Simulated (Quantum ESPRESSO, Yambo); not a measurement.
# Excitons of PbS (Galena) on ever denser meshes, part 4 of 4

Aim: follow the lowest exciton of PbS (Galena) as the mesh is refined.

Quantum ESPRESSO 7.5 and Yambo 5.3.0; PBE and many-body steps on it, plane waves. Known limits of the many-body steps: not at the basis limit; model gap, bands may invert with spin-orbit coupling; mesh may overstate the screening; no spin-orbit coupling; coarse k mesh; bindings not settled in the k mesh.

So far. Step 16 (Triplet (no exchange term)): The lowest triplet lies at 0.541 eV; without spin-orbit coupling triplets are dark, so no spectrum is read. Step 17 (Empty states on the mesh, 10×10×10 mesh, 26 bands): On this mesh the gap is 0.368 eV.

The database entry behind the starting cell differs from later determinations by our own check (about 0.1 % short), so it need not match the best structure at ambient conditions.

### 19. k mesh (10×10×10)

This step: Bethe-Salpeter equation on PBE with a scissors shift, plane waves, norm-conserving pseudopotentials.

bse12.in reads:

```
optics
bss
bse
em1s
dipoles
rim_cut
RandQpts= 1000000
RandGvec= 1 RL
Chimod= "HARTREE"
BSKmod= "SEX"
BSEmod= "resonant"
BSSmod= "d"
BSENGexx= 20 Ry
BSENGBlk= 4 Ry
% BSEQptR
 1 | 1 |
%
% BSEBands
 12 | 15 |
%
% BEnRange
 0 | 3 | eV
%
% BDmRange
 0.1 | 0.1 | eV
%
BEnSteps= 61
% BLongDir
 1 | 0 | 0 |
%
% BndsRnXs
 5 | 26 |
%
NGsBlkXs= 4 Ry
% LongDrXs
 1 | 1 | 1 |
%
% KfnQP_E
 0.231 | 1.0 | 1.0 |
%
WRbsWF
FFTGvecs= 34 Ry
```

Command:

```sh
> OMP_NUM_THREADS=1 mpirun -n 4 yambo -F bse12.in -J bse12 -C bse12 > bse12.log
```

The program printed:

```text
 Yambo, version 5.3.0

 [02] CORE Variables Setup
 =========================

  [... cell, symmetries and grids as in the set-up ...]

  [02.05] Energies & Occupations
  ==============================

  [X] === General ===
  [X] Electronic Temperature                        :  0.000000  0.000000 [eV K]
  [X] Bosonic    Temperature                        :  0.000000  0.000000 [eV K]
  [X] Finite Temperature mode                       : no
  [X] El. density                                   :  0.53669E+24 [cm-3]
[...]
[08.01.04] Independent Particles properties @q1
   ===============================================

   ==========================================================

   [BSE] Exchange components :   537
   [BSE] Correlation components :    65   385

    [08.01.05.01] Screened interaction header I/O
    =============================================

    [08.01.05.02] Main kernel loop
    ==============================

    [08.01.05.03] Wave-Function Phases
    ==================================

    [BSE] WF phases found       :  81.87057 [o/o]

   [08.01.06] BSE solver(s) @q1
   ============================

   [08.01.07] Diago Solver @q1
   ===========================

 [11] Game Over & Game summary
```

This step gave:

| Quantity | Value |
| --- | --- |
| transitions in the window | 3000 |
| direct gap of the transition levels | 0.5992 eV |
| lowest state | 0.5486 eV |
| first strong exciton (over a fiftieth of the strongest listed) | 0.5492 eV |
| binding of the lowest state below the direct gap | 0.05065 eV |
| Coulomb term of one mesh cell | 0.06184 eV |

The binding is 0.82 times the screened Coulomb term of one mesh cell (0.06 eV), so it is not shown settled.

The lowest state lies at 0.549 eV, 0.051 eV under the direct gap.

The window of bands is narrower than in the first exciton run, so this row is not like for like with it.

The program warns that the window of bands cuts a degenerate level, which breaks the symmetry of states and spectrum.

### 20. Triplet (no exchange term)

bse13.in, as its differences from bse12.in of step 19:

```diff
@@ -12,3 +12,3 @@
 BSSmod= "d"
-BSENGexx= 20 Ry
+BSENGexx= 1 RL
 BSENGBlk= 4 Ry
```

Command:

```sh
> OMP_NUM_THREADS=1 mpirun -n 4 yambo -F bse13.in -J bse13,bse12_W -C bse13 > bse13.log
```

The program printed:

```text
 Yambo, version 5.3.0

 [02] CORE Variables Setup
 =========================

  [... cell, symmetries and grids as in the set-up ...]

  [02.05] Energies & Occupations
  ==============================

  [X] === General ===
  [X] Electronic Temperature                        :  0.000000  0.000000 [eV K]
  [X] Bosonic    Temperature                        :  0.000000  0.000000 [eV K]
  [X] Finite Temperature mode                       : no
  [X] El. density                                   :  0.53669E+24 [cm-3]
[...]
15.43771  17.10362

 [06] Dipoles
 ============

  [06.01] Setup: observables and procedures
  =========================================

  [WARNING] [r,Vnl^pseudo] included in position and velocity dipoles.

  [WARNING] In case H contains other non local terms, these are neglected

 [07] Static Dielectric Matrix
 =============================

    [08.01.05.02] Main kernel loop
    ==============================

    [08.01.05.03] Wave-Function Phases
    ==================================

    [BSE] WF phases found       :  81.87057 [o/o]

   [08.01.06] BSE solver(s) @q1
   ============================

   [08.01.07] Diago Solver @q1
   ===========================

 [11] Game Over & Game summary
```

The lowest triplet lies at 0.546 eV; without spin-orbit coupling triplets are dark, so no spectrum is read.

The program warns that the window of bands cuts a degenerate level, which breaks the symmetry of states and spectrum.

### 21. Spectrum in a wider window

bse14.in reads:

```
optics
bss
bse
em1s
dipoles
rim_cut
RandQpts= 1000000
RandGvec= 1 RL
Chimod= "HARTREE"
BSKmod= "SEX"
BSEmod= "resonant"
BSSmod= "h"
BSENGexx= 20 Ry
BSENGBlk= 4 Ry
% BSEQptR
 1 | 1 |
%
% BSEBands
 12 | 20 |
%
% BEnRange
 0 | 6 | eV
%
% BDmRange
 0.1 | 0.1 | eV
%
BEnSteps= 121
% BLongDir
 1 | 0 | 0 |
%
% BndsRnXs
 5 | 26 |
%
NGsBlkXs= 4 Ry
% LongDrXs
 1 | 1 | 1 |
%
% KfnQP_E
 0.231 | 1.0 | 1.0 |
%
BSHayTrs= -0.02
FFTGvecs= 34 Ry
```

Command:

```sh
> OMP_NUM_THREADS=1 mpirun -n 4 yambo -F bse14.in -J bse14,bse12_W -C bse14 > bse14.log
```

The program printed:

```text
 Yambo, version 5.3.0

 [02] CORE Variables Setup
 =========================

  [... cell, symmetries and grids as in the set-up ...]

  [02.05] Energies & Occupations
  ==============================

  [X] === General ===
  [X] Electronic Temperature                        :  0.000000  0.000000 [eV K]
  [X] Bosonic    Temperature                        :  0.000000  0.000000 [eV K]
  [X] Finite Temperature mode                       : no
  [X] El. density                                   :  0.53669E+24 [cm-3]
[...]
============================

   [08.01.07] Haydock Solver in the optics basis @q1 using the hermitian scheme
   ============================================================================

   Accuracy (requested)      : -0.020000 [o/o]

   [WARNING] [EPS_extend] Possible inaccuracy in the EPS prolungation

   [WARNING] [EPS_extend] Possible inaccuracy in the EPS prolungation

   [WARNING] [EPS_extend] Possible inaccuracy in the EPS prolungation

[...]
[WARNING] [EPS_extend] Possible inaccuracy in the EPS prolungation

   [WARNING] [EPS_extend] Possible inaccuracy in the EPS prolungation
   Iterations                :  115

 [11] Game Over & Game summary
```

This step gave:

| Quantity | Value |
| --- | --- |
| transitions in the window | 18000 |
| direct gap of the transition levels | 0.5992 eV |

The program warns that the window of bands cuts a degenerate level, which breaks the symmetry of states and spectrum.

### 22. The runs together

| run | mesh | transitions | broadening (eV) | direct gap (eV) | lowest state (eV) | binding (eV) | mesh cell's term (eV) | tallest peak (eV) | height |
| --- | --- | --- | --- | --- | --- | --- | --- | --- | --- |
| excitons | 4×4×4 | 768 | 0.1 | 0.599 | 0.584 | 0.015 | 0.047 | 0.60 | 108 |
| triplet (no exchange term) | 4×4×4 | 768 | 0.1 | 0.599 | 0.554 | 0.045 | 0.047 | - | - |
| k mesh (6×6×6) | 6×6×6 | 2592 | 0.1 | 0.599 | 0.552 | 0.047 | 0.068 | - | - |
| triplet (no exchange term) | 6×6×6 | 2592 | 0.1 | 0.599 | 0.542 | 0.057 | 0.068 | - | - |
| k mesh (8×8×8) | 8×8×8 | 3072 | 0.1 | 0.599 | 0.545 | 0.054 | 0.069 | - | - |
| triplet (no exchange term) | 8×8×8 | 3072 | 0.1 | 0.599 | 0.541 | 0.058 | 0.069 | - | - |
| k mesh (10×10×10) | 10×10×10 | 3000 | 0.1 | 0.599 | 0.549 | 0.051 | 0.062 | 2.85 | 36.1 |
| triplet (no exchange term) | 10×10×10 | 3000 | 0.1 | 0.599 | 0.546 | 0.053 | 0.062 | - | - |
| spectrum in a wider window | 10×10×10 | 18000 | 0.1 | 0.599 | - | - | - | 2.80 | 49.9 |

### 23. Results

```json
{
  "excitons": "lowest state 0.584 eV (not settled in the k mesh)",
  "triplet (no exchange term)": "lowest state 0.546 eV (not settled in the k mesh)",
  "k mesh (6×6×6)": "lowest state 0.552 eV (not settled in the k mesh)",
  "k mesh (8×8×8)": "lowest state 0.545 eV (not settled in the k mesh)",
  "k mesh (10×10×10)": "lowest state 0.549 eV (not settled in the k mesh)",
  "spectrum in a wider window": "tallest peak 2.8 eV"
}
```

On the 4×4×4 mesh the lowest exciton lies at 0.584 eV, 0.015 eV below the direct gap; one cell of the mesh carries a screened Coulomb term of 0.05 eV, so this binding is not shown settled. That state is dark or weak; the first strong one lies at 0.593 eV. Bindings below are those of the lowest state. Triplet (no exchange term), against «excitons (4×4×4)»: the lowest state moves by −0.030 eV (keys changed: BSENGexx). Triplets are dark. k mesh (6×6×6), against «excitons (4×4×4)»: the lowest state moves by −0.032 eV. Triplet (no exchange term), against «k mesh (6×6×6)»: the lowest state moves by −0.009 eV (keys changed: BSENGexx). Triplets are dark. k mesh (8×8×8), against «k mesh (6×6×6)»: the lowest state moves by −0.007 eV (keys changed: BSEBands, the mesh and the band window). Triplet (no exchange term), against «k mesh (8×8×8)»: the lowest state stays within 0.01 eV (keys changed: BSENGexx). Triplets are dark. k mesh (10×10×10), against «k mesh (8×8×8)»: the lowest state stays within 0.01 eV (keys changed: BSEBands, the mesh and the band window). Triplet (no exchange term), against «k mesh (10×10×10)»: the lowest state stays within 0.01 eV (keys changed: BSENGexx). Triplets are dark. Spectrum in a wider window, against «k mesh (10×10×10)»: the tallest peak goes from 2.85 eV to 2.80 eV (keys changed: BSEBands, BSSmod, BEnSteps, BSHayTrs, BEnRange and the band window). A rigid shift treats all transitions alike. In the G0W0 table the openings from the upper filled bands to the empty bands at the same k run from +0.23 to +0.81 eV (median +0.73), where the shift is +0.23 eV, so peaks stand off by such differences. Lines within a few meV of each other can be one level split by numerical noise, or distinct levels. Screening is static and electronic alone, and only transitions inside the band window count. The 4×4×4 mesh is coarse for this cell, which bears on the long-range parts of exchange and screening. Where an edge is built on 6p states of lead, bismuth or thallium, scalar-relativistic gaps usually stand too wide, by a few tenths to over one eV. The RPA ε∞ on this mesh reaches over 25; with a narrow direct gap a coarse mesh can overstate it, and the correction is then too small. The many-body steps are scalar-relativistic: spin-orbit coupling is not in them.

[Paths, hosts, dates, memory and timing lines, banners, echoed tables and standing remarks are left out of the program output.]

[Logs are printed without paths, hosts, clocks, repeated set-up lines and the standing remarks that a program may print on its own settings, such as how far it seeks lower states.]

[Runs of the session that timed out or met a known fault of the program may be left out.]

[Hosts, paths, dates, database ids (printed as entryN), source tags and the programs' standing remarks are cut or masked in the printed files.]
